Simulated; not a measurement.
# Rb_B in BP (F-43m), charge 0

One charge state (0) of a substitutional impurity in BP (F-43m), run in a cell of 54 host atoms with 1 B taken out and 1 Rb put in.

Program: an electronic-structure code. Level of theory: plane-wave PAW DFT, r2SCAN; relaxation and single points of a defect supercell. Results are calculated unless marked as measured.

## 1. Starting point

The cell holds 54 atoms: 26 B, 27 P and 1 Rb. Cell: a = 9.623 Å, b = 9.623 Å, c = 9.623 Å, α = 60.0°, β = 60.0°, γ = 60.0°. It derives from BP (space group F-43m). Nearest the centre at fractional (0.667, 0.333, 0.667): Rb47 at 0.00 Å, P22 at 1.96 Å, P40 at 1.96 Å, P24 at 1.96 Å, P28 at 1.96 Å, B41 at 3.21 Å, B35 at 3.21 Å, B29 at 3.21 Å.

Coordinates:

```xyz
54
Lattice="0.0000 6.8046 6.8046 6.8046 0.0000 6.8046 6.8046 6.8046 0.0000" Properties=species:S:1:pos:R:3 pbc="T T T"
B     0.0000    0.0000    0.0000
P     3.4023    3.4023    3.4023
B     2.2682    2.2682    0.0000
P     5.6705    5.6705    3.4023
B     4.5364    4.5364    0.0000
P     7.9386    7.9386    3.4023
B     2.2682    0.0000    2.2682
P     5.6705    3.4023    5.6705
B     4.5364    2.2682    2.2682
P     7.9386    5.6705    5.6705
B     6.8046    4.5364    2.2682
P    10.2068    7.9386    5.6705
B     4.5364    0.0000    4.5364
P     7.9386    3.4023    7.9386
B     6.8046    2.2682    4.5364
P    10.2068    5.6705    7.9386
B     9.0727    4.5364    4.5364
P    12.4750    7.9386    7.9386
B     0.0000    2.2682    2.2682
P     3.4023    5.6705    5.6705
B     2.2682    4.5364    2.2682
P     5.6705    7.9386    5.6705
B     4.5364    6.8046    2.2682
P     7.9386   10.2068    5.6705
B     2.2682    2.2682    4.5364
P     5.6705    5.6705    7.9386
B     4.5364    4.5364    4.5364
P     7.9386    7.9386    7.9386
B     6.8046    6.8046    4.5364
P    10.2068   10.2068    7.9386
B     4.5364    2.2682    6.8046
P     7.9386    5.6705   10.2068
B     6.8046    4.5364    6.8046
P    10.2068    7.9386   10.2068
B     9.0727    6.8046    6.8046
P    12.4750   10.2068   10.2068
B     0.0000    4.5364    4.5364
P     3.4023    7.9386    7.9386
B     2.2682    6.8046    4.5364
P     5.6705   10.2068    7.9386
B     4.5364    9.0727    4.5364
P     7.9386   12.4750    7.9386
B     2.2682    4.5364    6.8046
P     5.6705    7.9386   10.2068
B     4.5364    6.8046    6.8046
P     7.9386   10.2068   10.2068
Rb    6.8046    9.0727    6.8046
P    10.2068   12.4750   10.2068
B     4.5364    4.5364    9.0727
P     7.9386    7.9386   12.4750
B     6.8046    6.8046    9.0727
P    10.2068   10.2068   12.4750
B     9.0727    9.0727    9.0727
P    12.4750   12.4750   12.4750
```

Screening for the image-charge correction: ε∞ = 9.31, ε0 = 9.42, computed on the host (DFPT, PBEsol, on the r2SCAN cell), and a cell off the functional's own equilibrium shifts the ionic part.

The cell's shortest repeat is 9.6 Å.

## 2. Relaxation, r2SCAN

Each atom starts 0.05 Å or so off its site in a random direction: a symmetric start keeps its symmetry, and would miss off-centre moves and Jahn–Teller distortions. Forces are taken on a 2×2×2 shifted mesh.

The input, q0.relax/input.yaml:

```yaml
crystal:
  lattice:
    - [0.0, 2.26818541, 2.26818541]
    - [2.26818541, 0.0, 2.26818541]
    - [2.26818541, 2.26818541, 0.0]
  atoms:
    - { symbol: B, position: [0.0, 0.0, 0.0] }
    - { symbol: P, position: [0.75, 0.75, 0.75] }
  supercell: [3, 3, 3]
  defects: [{ substitution: { at: 46, symbol: Rb } }]
basis:
  ecutwfc: 500
  xc_grid: 2
hamiltonian:
  xc: r2scan
  pseudopotentials: { kind: paw, paw: { folder: soft_1 } }
kpoints:
  mp_grid: { grid: [2, 2, 2], shift: [0.5, 0.5, 0.5] }
scf:
  occupations: { method: fixed }
  max_iter: 60
output:
  forces: true
  charged_corrections: { epsilon: 9.31, static_epsilon: 9.42 }
relax:
  f_tol: 0.02
  max_steps: 80
  random_displacement: { amplitude: 0.05, seed: 2129 }
checkpoint:
  write: "../q0.relax.run"
  compress: false
  write_wavefunctions: true
  write_every: 100000
```

The run is started by

```
$ dft run input.yaml --threads 4 --pin off --max-ram 7536MiB --backend cpu --events-out ev --progress --plain --runs-dir out
```

Numbers of over 12 decimals in the logs are rounded to 6 here.

The log of the run:

```text
[... repeated set-up lines and file paths are left out, and long positions are rounded to six places ...]
Engine: dft, aarch64-unknown-linux-gnu
Pseudopotentials: kind: paw
Pseudopotential: B, paw, valence charge 3, recommended cutoff 500 eV (meta_gga), soft_1/B.paw
Pseudopotential: P, paw, valence charge 5, recommended cutoff 500 eV (meta_gga), soft_1/P.paw
Pseudopotential: Rb, paw, valence charge 9, recommended cutoff 500 eV (meta_gga), soft_1/Rb.paw
Functional definition: r2SCAN
  parameter k0 = 0.174
  parameter k1 = 0.065
  parameter a1 = 4.9479
  exchange = r2scan_x(k0 = k0, k1 = k1, a1 = a1)
  correlation = r2scan_c
Crystal: 54 atoms, lattice volume = 630.129 Å³
Basis set: ecut = 500 eV, 16049 PW (Γ), exchange–correlation on 144×144×144 points (8 copies of the dense FFT grid, shifted against one another)
Bands: 165, of which v1, the nominal top of the filled ones, is band 111 counted from 1 (110 counted from 0)
Symmetry: 1 space group operations
k-points: 4 of 8 (time reversal used)
Non-local potential: B, projectors of the file, l = 0: 2, l = 1: 2, l = 2: 1
Non-local potential: P, projectors of the file, l = 0: 2, l = 1: 2, l = 2: 1
Non-local potential: Rb, projectors of the file, l = 0: 3, l = 1: 2, l = 2: 2
PAW form: soft (Blöchl's): semilocal exchange-correlation on the pseudo side does not see the compensation charge
PAW frozen core: B, regenerated for the run's functional (the file was generated under x = pbe(κ = 0.804, μ = 0.219515), c = pbe(β = 0.066725))
PAW frozen core: P, regenerated for the run's functional (the file was generated under x = pbe(κ = 0.804, μ = 0.219515), c = pbe(β = 0.066725))
PAW frozen core: Rb, regenerated for the run's functional (the file was generated under x = pbe(κ = 0.804, μ = 0.219515), c = pbe(β = 0.066725))
PAW one-centre angular grid: B, 302 points (default); XC on 223 of its mesh's 2233 points in the sphere
PAW one-centre angular grid: P, 302 points (default); XC on 160 Gauss nodes
PAW one-centre angular grid: Rb, 302 points (default); XC on 160 Gauss nodes
Initial density: superposition of atomic densities (chi_scale 0.1, normalization cell, long waves kept (reshape's long-wave potential 0.07 eV rms))
Initial wavefunctions: pseudopotential atomic-orbital guess
Functional: x = r2scan, c = r2scan; τ floored in thin density (d = 2e-4 eV/Å³)
SCF iter   1: F=—  HF=-27857.280354 eV  |F-HF|=—  |Δ(HF+E_count)|=         —  Δρ=8.49e-2  dr2=6.62e1  dr2_τ=5.71e0  ethr=3.10e-3  ⟨swp⟩=6.0  Hψ=2697  notcnv=0  defer=204
preconditioner: auto → Resta (q_TF=auto, 2.293 Å⁻¹)  ε∞=4.5  [insulator: Δε(μ)=0.067 eV  Ē_g=11.729 eV  n_scr=136 (ndim 8)  ℏωp=21.9 eV  f_vac=0.000  ε∞_Penn≈4.5]
SCF iter   2: F=—  HF=-27845.718037 eV  |F-HF|=—  |Δ(HF+E_count)|=    1.16e1  Δρ=4.28e-2  dr2=1.12e1  dr2_τ=3.53e-1  ethr=3.10e-3  ⟨swp⟩=4.0  Hψ=1197  notcnv=0  defer=207
SCF iter   3: F=—  HF=-27844.889829 eV  |F-HF|=—  |Δ(HF+E_count)|=   8.28e-1  Δρ=1.45e-2  dr2=2.11e0  dr2_τ=1.07e-1  ethr=3.10e-3  ⟨swp⟩=4.0  Hψ=1152  notcnv=0  defer=207
SCF iter   4: F=—  HF=-27844.811985 eV  |F-HF|=—  |Δ(HF+E_count)|=   7.78e-2  Δρ=7.28e-3  dr2=7.62e-1  dr2_τ=2.45e-2  ethr=9.52e-4  ⟨swp⟩=4.0  Hψ=930  notcnv=0  defer=207
SCF iter   5: F=—  HF=-27844.743525 eV  |F-HF|=—  |Δ(HF+E_count)|=   6.85e-2  Δρ=2.14e-3  dr2=4.33e-2  dr2_τ=3.02e-3  ethr=3.43e-4  ⟨swp⟩=3.0  Hψ=722  notcnv=0  defer=208
SCF iter   6: F=—  HF=-27844.746488 eV  |F-HF|=—  |Δ(HF+E_count)|=   2.96e-3  Δρ=8.43e-4  dr2=3.91e-3  dr2_τ=2.45e-4  ethr=1.95e-5  ⟨swp⟩=4.0  Hψ=1109  notcnv=0  defer=208
SCF iter   7: F=—  HF=-27844.747677 eV  |F-HF|=—  |Δ(HF+E_count)|=   1.19e-3  Δρ=4.64e-4  dr2=2.60e-3  dr2_τ=8.95e-5  ethr=1.76e-6  ⟨swp⟩=2.2  Hψ=1068  notcnv=0  defer=208
SCF iter   8: F=—  HF=-27844.747547 eV  |F-HF|=—  |Δ(HF+E_count)|=   1.30e-4  Δρ=1.23e-4  dr2=1.42e-4  dr2_τ=6.29e-6  ethr=1.17e-6  ⟨swp⟩=2.5  Hψ=783  notcnv=0  defer=208
SCF iter   9: F=—  HF=-27844.747554 eV  |F-HF|=—  |Δ(HF+E_count)|=   6.43e-6  Δρ=4.89e-5  dr2=2.35e-5  dr2_τ=9.73e-7  ethr=6.41e-8  ⟨swp⟩=2.5  Hψ=903  notcnv=0  defer=208
SCF iter  10: F=-27844.747554 eV  HF=-27844.747553 eV  |F-HF|=1.56e-7  |Δ(HF+E_count)|=   4.37e-7  Δρ=1.14e-5  dr2=6.17e-7  dr2_τ=4.54e-8  ethr=4.50e-9  ⟨swp⟩=5.8  Hψ=2025  notcnv=0
SCF 1 converged in 10 iterations: F = -27844.747554 eV  dr2 = 6.17e-7
  greatest PAW one-centre occupation: 0.979 electrons in one spin orbital (limit 2), on the Rb atom at site 46 (counted from 0), in its partial waves of l = 0
relax step   1: F+E_penalty+E_count = -27844.74755363 eV  Δ(F+E_penalty+E_count) = +0.000e0 eV  max|allowed force component| = 9.514e0 eV/Å  Δτ_max = 0.0000 Å  (10 SCF iters, dr2 threshold 1.00e-5 eV, accepted)
[... the SCF cycles and remarks between the steps are left out from here to the last step ...]
relax step   2: F+E_penalty+E_count = -27853.93318977 eV  Δ(F+E_penalty+E_count) = -9.186e0 eV  max|allowed force component| = 5.797e0 eV/Å  Δτ_max = 0.1949 Å  (6 SCF iters, dr2 threshold 1.00e-4 eV, accepted)
relax step   3: F+E_penalty+E_count = -27858.38594397 eV  Δ(F+E_penalty+E_count) = -4.453e0 eV  max|allowed force component| = 3.284e0 eV/Å  Δτ_max = 0.1948 Å  (5 SCF iters, dr2 threshold 1.00e-4 eV, accepted)
relax step   4: F+E_penalty+E_count = -27860.40685572 eV  Δ(F+E_penalty+E_count) = -2.021e0 eV  max|allowed force component| = 1.705e0 eV/Å  Δτ_max = 0.1948 Å  (6 SCF iters, dr2 threshold 1.00e-4 eV, accepted)
relax step   5: F+E_penalty+E_count = -27861.16544684 eV  Δ(F+E_penalty+E_count) = -7.586e-1 eV  max|allowed force component| = 6.961e-1 eV/Å  Δτ_max = 0.1951 Å  (10 SCF iters, dr2 threshold 1.00e-4 eV, accepted)
relax step   6: F+E_penalty+E_count = -27861.32708465 eV  Δ(F+E_penalty+E_count) = -1.616e-1 eV  max|allowed force component| = 5.258e-1 eV/Å  Δτ_max = 0.2000 Å  (7 SCF iters, dr2 threshold 8.07e-5 eV, accepted)
relax step   7: F+E_penalty+E_count = -27861.38574412 eV  Δ(F+E_penalty+E_count) = -5.866e-2 eV  max|allowed force component| = 4.809e-1 eV/Å  Δτ_max = 0.1766 Å  (6 SCF iters, dr2 threshold 4.61e-5 eV, accepted)
relax step   8: F+E_penalty+E_count = -27861.39606736 eV  Δ(F+E_penalty+E_count) = -1.032e-2 eV  max|allowed force component| = 4.722e-1 eV/Å  Δτ_max = 0.1105 Å  (5 SCF iters, dr2 threshold 1.00e-4 eV, accepted)
relax step   9: F+E_penalty+E_count = -27861.42027218 eV  Δ(F+E_penalty+E_count) = -2.420e-2 eV  max|allowed force component| = 2.011e-1 eV/Å  Δτ_max = 0.1035 Å  (6 SCF iters, dr2 threshold 1.00e-4 eV, accepted)
relax step  10: F+E_penalty+E_count = -27861.42620925 eV  Δ(F+E_penalty+E_count) = -5.937e-3 eV  max|allowed force component| = 2.053e-1 eV/Å  Δτ_max = 0.0482 Å  (6 SCF iters, dr2 threshold 7.34e-6 eV, accepted)
relax step  11: F+E_penalty+E_count = -27861.42819041 eV  Δ(F+E_penalty+E_count) = -1.981e-3 eV  max|allowed force component| = 1.101e-1 eV/Å  Δτ_max = 0.1049 Å  (6 SCF iters, dr2 threshold 7.65e-6 eV, accepted)
relax step  12: F+E_penalty+E_count = -27861.43911329 eV  Δ(F+E_penalty+E_count) = -1.092e-2 eV  max|allowed force component| = 7.138e-2 eV/Å  Δτ_max = 0.0840 Å  (6 SCF iters, dr2 threshold 3.48e-6 eV, accepted)
relax step  13: F+E_penalty+E_count = -27861.44013024 eV  Δ(F+E_penalty+E_count) = -1.017e-3 eV  max|allowed force component| = 6.629e-2 eV/Å  Δτ_max = 0.0269 Å  (6 SCF iters, dr2 threshold 1.46e-6 eV, accepted)
relax step  14: F+E_penalty+E_count = -27861.44085235 eV  Δ(F+E_penalty+E_count) = -7.221e-4 eV  max|allowed force component| = 2.811e-2 eV/Å  Δτ_max = 0.0121 Å  (5 SCF iters, dr2 threshold 1.85e-6 eV, accepted)
SCF iter   1: F=—  HF=-27861.440970 eV  |F-HF|=—  |Δ(HF+E_count)|=         —  Δρ=1.24e-4  dr2=1.99e-4  dr2_τ=3.43e-4  ethr=1.36e-6  ⟨swp⟩=4.8  Hψ=1315  notcnv=0  defer=208
SCF iter   2: F=—  HF=-27861.441184 eV  |F-HF|=—  |Δ(HF+E_count)|=   2.14e-4  Δρ=6.19e-5  dr2=2.95e-5  dr2_τ=6.01e-7  ethr=8.95e-8  ⟨swp⟩=2.2  Hψ=1137  notcnv=0  defer=207
SCF iter   3: F=—  HF=-27861.440956 eV  |F-HF|=—  |Δ(HF+E_count)|=   2.28e-4  Δρ=1.61e-5  dr2=2.17e-6  dr2_τ=6.21e-8  ethr=1.33e-8  ⟨swp⟩=2.8  Hψ=839  notcnv=0  defer=207
SCF iter   4: F=—  HF=-27861.440956 eV  |F-HF|=—  |Δ(HF+E_count)|=   1.56e-7  Δρ=8.11e-6  dr2=1.08e-6  dr2_τ=2.16e-8  ethr=9.79e-10  ⟨swp⟩=3.8  Hψ=1042  notcnv=0  defer=207
SCF iter   5: F=-27861.440956 eV  HF=-27861.440956 eV  |F-HF|=2.32e-9  |Δ(HF+E_count)|=   7.39e-8  Δρ=1.98e-6  dr2=2.43e-8  dr2_τ=1.25e-9  ethr=4.50e-11  ⟨swp⟩=3.8  Hψ=2382  notcnv=0
SCF 15 converged in 5 iterations: F = -27861.440956 eV  dr2 = 2.43e-8
relax step  15: F+E_penalty+E_count = -27861.44095579 eV  Δ(F+E_penalty+E_count) = -1.034e-4 eV  max|allowed force component| = 1.783e-2 eV/Å  Δτ_max = 0.0051 Å  (5 SCF iters, accepted)
NSCF: frozen V_eff on 4 k-points
the band table was solved once a step of the walk had ended and its energy, with any forces and stress, was formed, with the checks that follow a solve (3990 applications of the Hamiltonian). They found nothing against the state; [...]
iter 1 solved again at ethr=1.10e-11 eV; its pass at ethr=3.10e-3 eV (dr2=2.43e-8 eV) is discarded
SCF iter   1: F=—  HF=-27861.440956 eV  |F-HF|=—  |Δ(HF+E_count)|=         —  Δρ=1.98e-6  dr2=2.43e-8  dr2_τ=1.25e-9  ethr=1.10e-11  ⟨swp⟩=1.0  Hψ=1836  notcnv=0
SCF iter   2: F=-27861.440956 eV  HF=-27861.440956 eV  |F-HF|=2.72e-9  |Δ(HF+E_count)|=   4.82e-9  Δρ=1.20e-6  dr2=7.74e-9  dr2_τ=1.96e-10  ethr=1.10e-11  ⟨swp⟩=4.0  Hψ=1574  notcnv=0
SCF 16 converged in 2 iterations: F = -27861.440956 eV  dr2 = 7.74e-9
NSCF: frozen V_eff on 4 k-points
the band table was solved once a step of the walk had ended and its energy, with any forces and stress, was formed, with the checks that follow a solve (2459 applications of the Hamiltonian). They found nothing against the state; [...]
SCF converged after 2 iterations
Free energy (F): -27861.440956 eV
Harris-Foulkes:  -27861.440956 eV  (|F-HF|=2.72e-9)
Internal energy: -27861.440956 eV  (E = F + TS)
E sigma→0 (E₀):  -27861.440956 eV
Fermi energy:    10.214992 eV
--- Per-component energies (eV) ---
  E_band       = 537.309260
  E_kinetic    = 3429.528569
  E_local      = -2003.367736  (includes V_loc(G=0)·N_el)
  E_nonlocal   = 1235.183057
  E_hartree    = 557.148534
  E_xc         = -2839.097881
  E_vxc        = -3061.269779  (∫ρ·V_xc dr)
  E_paw        = -19993.505396  (= ΣΔE_a)
  E_vpaw       = -317.064032  (= ΣTr[D̂ρ^β])
  E_aug_tail   = -0.000002  (compensation charges beyond the density's cutoff)
  E_vtau       = 140.001893  (kinetic-family band-sum trace: ∫τ·v_τ [+ j·A + Jᵃ·Aᵃ] dr)
  E_ewald      = -8244.250934
  E_core_change = -3.079166  (= ΣΔE_core)
  E_smearing   = -0.000000  (= −TS)
  E_closure    = 0.000000  (closes the sum)
  Σ components = -27861.440956   (vs F -27861.440956, Δ=0.00e0)
--- Forces (eV/Å), atoms counted from 1 ---
  atom   1  B     -0.00001310     0.00066199     0.00029332
  atom   2  P     -0.00010058    -0.00193790     0.00346101
  [... 19 atoms left out ...]
  atom  22  P      0.00312680     0.00040832     0.00100622
  [... 1 atom left out ...]
  atom  24  P      0.00271002    -0.00054061    -0.00384302
  atom  25  B     -0.00179255    -0.00176896     0.00000595
  [... 2 atoms left out ...]
  atom  28  P      0.00424685    -0.00560907    -0.00042473
  atom  29  B      0.00501303     0.00497328     0.00519625
  [... 5 atoms left out ...]
  atom  35  B     -0.00317015     0.00390443    -0.00271753
  [... 4 atoms left out ...]
  atom  40  P     -0.01344712     0.01056228     0.01008838
  atom  41  B     -0.00073826    -0.00072701     0.00032721
  [... 3 atoms left out ...]
  atom  45  B     -0.00084599     0.00169372    -0.00081512
  [... 1 atom left out ...]
  atom  47  Rb     0.00999815    -0.01793928    -0.01557946
  [... 7 atoms left out ...]
  max |Σ_I F_I| component: 3.69e-3 eV/Å
--- Band table (eV) ---
  k-point 0: bands = ["-17.7633", "-6.8113", "-5.8868", "-5.4738", [... 157 left out ...] "15.8547", "16.5101", "16.5525", "16.6615"]
  k-point 1: bands = ["-17.7633", "-6.5661", "-6.1433", "-5.8060", [... 157 left out ...] "15.9181", "15.9744", "16.0486", "16.0624"]
  [... further k-points left out ...]
--- Relaxed structure (15 steps of the walk, 15 accepted, 0 SCFs on fresh bases) ---
  F+E_penalty+E_count = -27861.44095579 eV   max|allowed force component| = 1.783e-2 eV/Å
  atoms:
    - { symbol: B, position: [0.003356, -0.001535, -0.000216] }
    - { symbol: P, position: [0.247008, 0.249842, 0.253029] }
    [... 19 atoms left out ...]
    - { symbol: P, position: [0.559062, 0.211156, 0.544161] }
    [... 1 atom left out ...]
    - { symbol: P, position: [0.566124, 0.216318, 1.001982] }
    - { symbol: B, position: [0.332655, 0.329625, 0.007805] }
    [... 2 atoms left out ...]
    - { symbol: P, position: [0.562364, 0.676730, 0.547095] }
    - { symbol: B, position: [0.329633, 0.330141, 0.663510] }
    [... 5 atoms left out ...]
    - { symbol: B, position: [0.330655, 0.675125, 0.663552] }
    [... 4 atoms left out ...]
    - { symbol: P, position: [0.934985, 0.243882, 0.577157] }
    - { symbol: B, position: [0.674107, -0.008073, 0.668992] }
    [... 3 atoms left out ...]
    - { symbol: B, position: [0.675188, 0.335076, 0.325141] }
    [... 1 atom left out ...]
    - { symbol: Rb, position: [0.588720, 0.358836, 0.685656] }
    [... 7 atoms left out ...]
```

The job ended after 6.1 min (4 threads of Arm Neoverse V1, shared host; peak memory 3 GiB).

Relaxation path:

| step | energy less that of the first step (eV) | largest force component (eV/Å) |
| --- | --- | --- |
| 1 | 0.0000 | 9.5139 |
| 2 | -9.1856 | 5.7966 |
| 3 | -13.6384 | 3.2845 |
| 4 | -15.6593 | 1.7052 |
| 5 | -16.4179 | 0.6961 |
| 6 | -16.5795 | 0.5258 |
| 7 | -16.6382 | 0.4809 |
| 8 | -16.6485 | 0.4722 |
| 9 | -16.6727 | 0.2011 |
| 10 | -16.6787 | 0.2053 |
| 11 | -16.6806 | 0.1101 |
| 12 | -16.6916 | 0.0714 |
| 13 | -16.6926 | 0.0663 |
| 14 | -16.6933 | 0.0281 |
| 15 | -16.6934 | 0.0178 |

The atoms that moved most (Å, from the sites as typed, ahead of the random displacement, the mean shift of all atoms taken out):

| atom | dx | dy | dz | length |
| --- | --- | --- | --- | --- |
| P22 | -0.527 | -0.437 | -0.430 | 0.808 |
| P28 | 0.393 | -0.394 | 0.492 | 0.743 |
| P24 | 0.356 | 0.458 | -0.347 | 0.676 |
| Rb47 | 0.307 | -0.406 | -0.357 | 0.622 |
| P40 | -0.079 | 0.078 | 0.083 | 0.138 |
| B29 | -0.039 | -0.052 | -0.047 | 0.080 |
| B45 | -0.040 | -0.003 | 0.069 | 0.080 |
| B51 | -0.065 | 0.005 | 0.041 | 0.077 |

The largest force component ends at 0.0178 eV/Å, within the tolerance of 0.02 eV/Å. The energy fell by 16.69 eV, counted from the randomly displaced start.

Neighbours of Rb47 at the end:

| atom | distance (Å) |
| --- | --- |
| P24 | 2.580 |
| P28 | 2.585 |
| P22 | 2.585 |
| P40 | 2.722 |
| B29 | 2.760 |
| B35 | 2.793 |
| B25 | 2.818 |
| P10 | 3.180 |
| P6 | 3.208 |
| B45 | 3.240 |
| P12 | 3.240 |

(Part 1 of 2 ends here.)

[Logs are printed without paths, hosts, clocks, repeated set-up lines and the standing remarks that a program may print on its own settings, such as how far it seeks lower states.]

[Hosts, paths, dates, database ids (printed as entryN), source tags and the programs' standing remarks are cut or masked in the printed files.]

[A defect's name tells the site on which it was built; relaxed atoms can leave that site.]

[For some hosts the program warned that the k-mesh of the response run may be too coarse for force constants and the static dielectric constant; such warnings are not shown here.]
